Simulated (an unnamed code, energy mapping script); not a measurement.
# Ba2FeMoO6: energy mapping under PBE+U (4.5/2 eV)

How strongly do the moments of Ba2FeMoO6 couple under PBE+U (4.5/2 eV)? The plan is to run several orders and fit a Heisenberg model.

Calculated with the unnamed code; PBE with U = 4.5 eV on Fe d and U = 2 eV on Mo d, ortho-atomic projectors; plane waves, U on orthogonalised atomic orbitals unless named otherwise, collinear spin, no spin–orbit coupling.

## 1. Set-up

It takes space group Fm-3m (No. 225, cubic). Conventional cell: a = 8.069 Å, b = 8.069 Å, c = 8.069 Å, α = 90.00°, β = 90.00°, γ = 90.00°. Nearest to Ba lie 12 O at 2.85 Å. Fe has 6 O at 2.07 Å nearest. Nearest to Mo lie 6 O at 1.96 Å. Nearest to O lie 1 Mo at 1.96 Å and 1 Fe at 2.07 Å and 4 Ba at 2.85 Å. Farther neighbours and most contacts between anions are not listed.

A Hubbard U penalises fractional filling of the shell. It raises the cost of virtual hops to the neighbours, so couplings that rest on such hops usually weaken.

## 2. Probe run

One run in the crystal's own cell, under PBE with U = 4.05 eV on Fe d and U = 1.8 eV on Mo d, ortho-atomic projectors, shows which elements keep a moment. Transition or f elements with 0.3 μB or more enter the spin model; moments induced on other atoms do not.

Contents of input.yaml:

```yaml
crystal:
  lattice:
    - [0.0, 4.0345, 4.0345]
    - [4.0345, 0.0, 4.0345]
    - [4.0345, 4.0345, 0.0]
  atoms:
    - { symbol: Ba, position: [0.25, 0.25, 0.25] }
    - { symbol: Ba, position: [0.75, 0.75, 0.75] }
    - { symbol: Fe, position: [0.5, 0.5, 0.5], spin: 4.0 }
    - { symbol: Mo, position: [0.0, 0.0, 0.0], spin: 2.0 }
    - { symbol: O, position: [0.7568, 0.2432, 0.2432] }
    - { symbol: O, position: [0.2432, 0.7568, 0.2432] }
    - { symbol: O, position: [0.2432, 0.7568, 0.7568] }
    - { symbol: O, position: [0.7568, 0.2432, 0.7568] }
    - { symbol: O, position: [0.2432, 0.2432, 0.7568] }
    - { symbol: O, position: [0.7568, 0.7568, 0.2432] }
magnetization:
  spin_polarized: true
kpoints:
  mp_grid: { grid: [6, 6, 6] }
hamiltonian:
  xc: pbe
  hubbard:
    sites:
      - { species: Fe, l: d, u_eff: 4.05 }
      - { species: Mo, l: d, u_eff: 1.8 }
    projectors: ortho-atomic
scf:
  occupations: { method: fermi_dirac, width: 0.05 }
output:
  eigenvalues: true
```

Launch:

```console
dft run input.yaml --threads 4 --pin off --max-ram 14336MiB --backend cpu --events-out ev --progress --plain --runs-dir out
```

Numbers of over 12 decimals in the logs are rounded to 6 here.

Output:

```text
Engine: dft, aarch64-unknown-linux-gnu
Pseudopotentials: kind: paw
Pseudopotential: Ba, paw, valence charge 10, recommended cutoff 420 eV (normal), Ba.paw
Pseudopotential: Fe, paw, valence charge 16, recommended cutoff 420 eV (normal), Fe.paw
Pseudopotential: Mo, paw, valence charge 14, recommended cutoff 420 eV (normal), Mo.paw
Pseudopotential: O, paw, valence charge 6, recommended cutoff 420 eV (normal), O.paw
Functional definition: PBE
  parameter kappa = 0.804
  parameter beta = 0.066725
  exchange = pbe_x(kappa = kappa, mu = beta*pi^2/3)
  correlation = pbe_c(beta = beta)
Crystal: 10 atoms, lattice volume = 131.341 Å³
Basis set: ecut = 420 eV, 2637 PW (Γ)
Bands: 56, of which v1, the nominal top of the filled ones, is band 43 counted from 1 (42 counted from 0)
Symmetry: 48 space group operations
Space group: Fm-3m (ITA 225), of the structure as read, at distance tolerance 5.1e-5 Å
Magnetic group: BNS 225.116 (UNI 1618), of the structure as read, at distance tolerance 5.1e-5 Å
k-points: 16 of 216
Non-local potential: Ba, projectors of the file, l = 0: 3, l = 1: 2, l = 2: 2, l = 3: 2
Non-local potential: Fe, projectors of the file, l = 0: 3, l = 1: 2, l = 2: 3, l = 3: 1
Non-local potential: Mo, projectors of the file, l = 0: 3, l = 1: 2, l = 2: 2, l = 3: 1
Non-local potential: O, projectors of the file, l = 0: 2, l = 1: 2, l = 2: 1
PAW form: soft (Blöchl's): semilocal exchange-correlation on the pseudo side does not see the compensation charge
PAW one-centre angular grid: Ba, 194 points (default); XC on 64 Gauss nodes
PAW one-centre angular grid: Fe, 590 points (default); XC on 64 Gauss nodes
PAW one-centre angular grid: Mo, 590 points (default); XC on 64 Gauss nodes
PAW one-centre angular grid: O, 110 points (default); XC on 64 Gauss nodes
Initial density: superposition of atomic densities (chi_scale 0.1, normalization cell, long waves kept (reshape's long-wave potential 0.00 eV rms))
Starting moments: Σ|m| = 6 μB on 2 of 10 sites
Initial wavefunctions: pseudopotential atomic-orbital guess
Functional: x = pbe(κ = 0.804, μ = 0.219515), c = pbe(β = 0.066725)
SCF iter   1: F=—  HF=-24751.396973 eV  |F-HF|=—  |Δ(HF+E_count)|=         —  Δρ=8.43e-2 (↑8.43e-2 ↓6.20e-2)  dr2=4.28e1  dr2_m=1.71e0  M=4.000 μB ∫|m|=4.002 μB  β_m=0.30  ethr=3.10e-3  ⟨swp⟩=10.9  Hψ=8933  notcnv=0  defer=7
preconditioner: auto → Kerker (q_TF=auto, 2.542 Å⁻¹)  [metal: Δε(μ)=0.009 eV  Ē_g=12.368 eV  σ=0.050 eV  W_gap=0.05  n_scr=26 (ndim 8)  ℏωp=26.3 eV  f_vac=0.000  D(μ)=6.04/eV (n_scr^D=58)]
spin=Collinear: Kerker preconditioning applied to the charge; magnetization (m = ρ↑ − ρ↓) channel mixes plain (no charge-response kernel on spin).
[...]
spin=Collinear: Resta preconditioning applied to the charge; magnetization (m = ρ↑ − ρ↓) channel mixes plain (no charge-response kernel on spin).
[...]
SCF 4 converged in 3 iterations: F = -24744.409540 eV  dr2 = 7.68e-11
Symmetry: 4 space group operations
k-points: 68 of 216
[...]
spin=Collinear: Resta preconditioning applied to the charge; magnetization (m = ρ↑ − ρ↓) channel mixes plain (no charge-response kernel on spin).
[...]
an SCF along what the orbitals of the run's state read of its open shells (or to have them read: on a GPU, or by another smearing), with 44 of the crystal's symmetry operations given up (68 k-points in place of 16), reached no lower state that the run goes on to. This is no proof of a minimum
Starting moments: Σ|m| = 9 μB on 2 of 10 sites
[...]
spin=Collinear: Kerker preconditioning applied to the charge; magnetization (m = ρ↑ − ρ↓) channel mixes plain (no charge-response kernel on spin).
[...]
SCF 5 converged in 25 iterations: F = -24744.150313 eV  dr2 = 7.68e-9
SCF converged after 3 iterations
Magnetization: 4.0000 μB (45.0000 up, 41.0000 down)
Absolute magnetization: 4.1192 μB (∫|ρ↑−ρ↓|, with the PAW one-centre terms)
Spin contamination: 0.0516 ħ² per cell (⟨S²⟩ above its minimum at these occupations)
Per-site moments (μB) at R_I (Å): [(-0.00133777, 1.177007), (-0.00133777, 1.177007), (3.445061, 0.854749), (0.00244242, 0.809482), (0.039540, 0.809482), (0.034707, 0.809482), (0.039540, 0.809482), (0.034707, 0.809482), (0.039540, 0.809482), (0.039540, 0.809482)]
Free energy (F): -24744.409540 eV
Harris-Foulkes:  -24744.409540 eV  (|F-HF|=2.18e-11)
Internal energy: -24744.408892 eV  (E = F + TS)
E sigma→0 (E₀):  -24744.409216 eV
Entropy (-TS):   -0.000648 eV (-0.065 meV/atom)
Fermi energy:    12.299822 eV
--- Per-component energies (eV) ---
  E_band       = -416.071433
  E_kinetic    = 2170.525935
  E_local      = -6610.733513  (includes V_loc(G=0)·N_el)
  E_nonlocal   = 771.441296
  E_hartree    = 2605.934046
  E_xc         = -1081.506190
  E_vxc        = -1218.629953  (∫ρ·V_xc dr)
  E_hubbard    = 3.148409  (on-site DFT+U / exact-exchange correction)
  E_vhub       = -10.099421  (the Hubbard potential's part of the band-sum identity)
  E_paw        = -15969.347263  (= ΣΔE_a)
  E_vpaw       = -730.458828  (= ΣTr[D̂ρ^β])
  E_aug_tail   = 0.015157  (compensation charges beyond the density's cutoff)
  E_ewald      = -6633.886770
  E_smearing   = -0.000648  (= −TS)
  E_closure    = -0.000000  (closes the sum)
  Σ components = -24744.409540   (vs F -24744.409540, Δ=0.00e0)
--- Band table (eV; the first three rows and the last of 92) ---
  k-point 0 ↑: bands = [... 39 lower, 10.1980, 10.2069, 10.2262, 10.4389, 10.4825, 10.4920, 13.1847, 13.2192, ... 9 higher]
  k-point 1 ↑: bands = [... 39 lower, 9.9777, 10.2736, 10.3183, 10.3936, 10.6218, 10.7322, 13.1816, 13.2298, ... 9 higher]
  k-point 2 ↑: bands = [... 39 lower, 9.9679, 9.9725, 10.0072, 10.1900, 11.2263, 11.3809, 13.1408, 13.2195, ... 9 higher]
  k-point 45 ↓: bands = [... 39 lower, 10.4588, 12.1603, 12.3960, 13.5607, 13.6055, 15.0634, 15.3007, 15.4449, ... 9 higher]
Occupation matrices written to <dir>
```

It took 4.9 min on 4 threads of Arm Neoverse V1, shared host; peak memory 2.8 GiB.

The column dr2 measures how far the density is from self-consistency, as an energy; F and HF (Harris–Foulkes) agree once it is small.

Spin moment in the sphere by atom:

```
atom  spin moment in the sphere (μB)
 Ba1                            0.00
 Ba2                            0.00
 Fe3                            3.45
 Mo4                            0.00
  O5                            0.04
  O6                            0.03
  O7                            0.04
  O8                            0.03
  O9                            0.04
 O10                            0.04
```

The run ends ferromagnetic; Fe carries the moments.

## 3. Seed run in the crystal's own cell

A corrected shell can settle in several orbital fillings. One parallel run, with an occupation width a fifth wider than the orders use, therefore is to supply the occupation matrices. All orders start from them.

Edit input.yaml of step 2 so:

```diff
@@ -9,3 +9,3 @@
     - { symbol: Fe, position: [0.5, 0.5, 0.5], spin: 4.0 }
-    - { symbol: Mo, position: [0.0, 0.0, 0.0], spin: 2.0 }
+    - { symbol: Mo, position: [0.0, 0.0, 0.0] }
     - { symbol: O, position: [0.7568, 0.2432, 0.2432] }
@@ -24,7 +24,7 @@
     sites:
-      - { species: Fe, l: d, u_eff: 4.05 }
-      - { species: Mo, l: d, u_eff: 1.8 }
+      - { species: Fe, l: d, u_eff: 4.5 }
+      - { species: Mo, l: d, u_eff: 2.0 }
     projectors: ortho-atomic
 scf:
-  occupations: { method: fermi_dirac, width: 0.05 }
+  occupations: { method: fermi_dirac, width: 0.06 }
 output:
```

Output:

```text
[...]
Crystal: 10 atoms, lattice volume = 131.341 Å³
Basis set: ecut = 420 eV, 2637 PW (Γ)
Bands: 55, of which v1, the nominal top of the filled ones, is band 43 counted from 1 (42 counted from 0)
Symmetry: 48 space group operations
[...]
k-points: 16 of 216
[...]
Starting moments: Σ|m| = 4 μB on 1 of 10 sites
[...]
SCF iter   1: F=—  HF=-24751.594416 eV  |F-HF|=—  |Δ(HF+E_count)|=         —  Δρ=7.10e-2 (↑5.66e-2 ↓7.10e-2)  dr2=4.19e1  dr2_m=2.47e-1  M=4.000 μB ∫|m|=4.001 μB  β_m=0.30  ethr=3.10e-3  ⟨swp⟩=11.1  Hψ=8680  notcnv=0
[...]
SCF iter  16: F=—  HF=-24743.719019 eV  |F-HF|=—  |Δ(HF+E_count)|=   1.12e-4  Δρ=2.35e-4 (↑1.34e-4 ↓2.35e-4)  dr2=3.04e-5  dr2_m=3.86e-5  M=4.000 μB ∫|m|=5.167 μB  β_m=0.30  ethr=1.54e-8  ⟨swp⟩=2.1  Hψ=2925  notcnv=0  defer=80
[...]
spin-set hold released at iteration 16 (site moments' squared step at or under half its running peak, from the soft ceiling on): the magnetisation degrees of freedom join the quasi-Newton model from the next iteration; the mixer history was flushed
SCF iter  17: F=—  HF=-24743.719080 eV  |F-HF|=—  |Δ(HF+E_count)|=   6.09e-5  Δρ=1.53e-4 (↑1.24e-4 ↓1.53e-4)  dr2=4.21e-6  dr2_m=2.27e-5  M=4.000 μB ∫|m|=5.170 μB  β_m=0.64  ethr=1.54e-8  ⟨swp⟩=2.0  Hψ=2951  notcnv=0  defer=80
[...]
SCF iter  25: F=-24743.719169 eV  HF=-24743.719169 eV  |F-HF|=7.93e-10  |Δ(HF+E_count)|=   2.85e-8  Δρ=7.14e-7 (↑2.40e-7 ↓7.14e-7)  dr2=1.70e-9  dr2_m=1.27e-10  M=4.000 μB ∫|m|=5.184 μB  ethr=5.30e-11  ⟨swp⟩=2.0  Hψ=4273  notcnv=0
SCF 1 converged in 25 iterations: F = -24743.719169 eV  dr2 = 1.70e-9
[...]
Symmetry: 12 space group operations
k-points: 32 of 216
[...]
SCF 2 converged in 9 iterations: F = -24744.057538 eV  dr2 = 1.71e-9
[...]
Symmetry: 8 space group operations
k-points: 46 of 216
[...]
SCF 3 converged in 9 iterations: F = -24744.063409 eV  dr2 = 1.17e-8
[...]
SCF 4 converged in 3 iterations: F = -24744.063409 eV  dr2 = 2.01e-10
Symmetry: 4 space group operations
k-points: 68 of 216
[...]
SCF converged after 3 iterations
Magnetization: 4.0000 μB (45.0000 up, 41.0000 down)
Absolute magnetization: 4.0913 μB (∫|ρ↑−ρ↓|, with the PAW one-centre terms)
[...]
Per-site moments (μB) at R_I (Å): [(-0.00119287, 1.177007), (-0.00119287, 1.177007), (3.442247, 0.854749), (0.012773, 0.809482), (0.036078, 0.809482), (0.031788, 0.809482), (0.036078, 0.809482), (0.031788, 0.809482), (0.036078, 0.809482), (0.036078, 0.809482)]
Free energy (F): -24744.063409 eV
[...]
Internal energy: -24744.063005 eV  (E = F + TS)
E sigma→0 (E₀):  -24744.063207 eV
Entropy (-TS):   -0.000404 eV (-0.040 meV/atom)
Fermi energy:    12.241100 eV
[...]
--- Band table (eV; the first three rows and the last of 92) ---
  k-point 0 ↑: bands = [... 39 lower, 10.2045, 10.2137, 10.2325, 10.4477, 10.4888, 10.4982, 13.1754, 13.2059, ... 8 higher]
  k-point 1 ↑: bands = [... 39 lower, 9.9683, 10.2799, 10.3227, 10.4002, 10.5993, 10.7008, 13.1725, 13.2170, ... 8 higher]
  k-point 2 ↑: bands = [... 39 lower, 9.9251, 9.9747, 10.0123, 10.1967, 11.1885, 11.3388, 13.1308, 13.2076, ... 8 higher]
  k-point 45 ↓: bands = [... 39 lower, 10.4616, 12.0034, 12.4253, 13.5650, 13.6084, 15.2187, 15.4879, 15.6787, ... 8 higher]
Occupation matrices written to <dir>
```

Elapsed: 4.9 min, on 4 threads; peak memory 2.8 GiB; 19 min of CPU time.

This step gave:

```yaml
final_state: ferromagnetic
electrons_in_the_corrected_shells: 6.257, 4.130 e
largest_moment: 3.442 μB
```

(Part 1 of 3 ends here.)

[Logs and program files are shortened in this print: banners, set-up blocks, solver, clock and traceback lines can be left out without a mark of their own.]

[Logs are printed without paths, hosts, clocks, repeated set-up lines and the standing remarks that a program may print on its own settings, such as how far it seeks lower states.]

[Hosts, paths, dates, database ids (printed as entryN), source tags and the programs' standing remarks are cut or masked in the printed files.]

[Where a cell is said to come from a database of computed structures, the database is the Materials Project.]
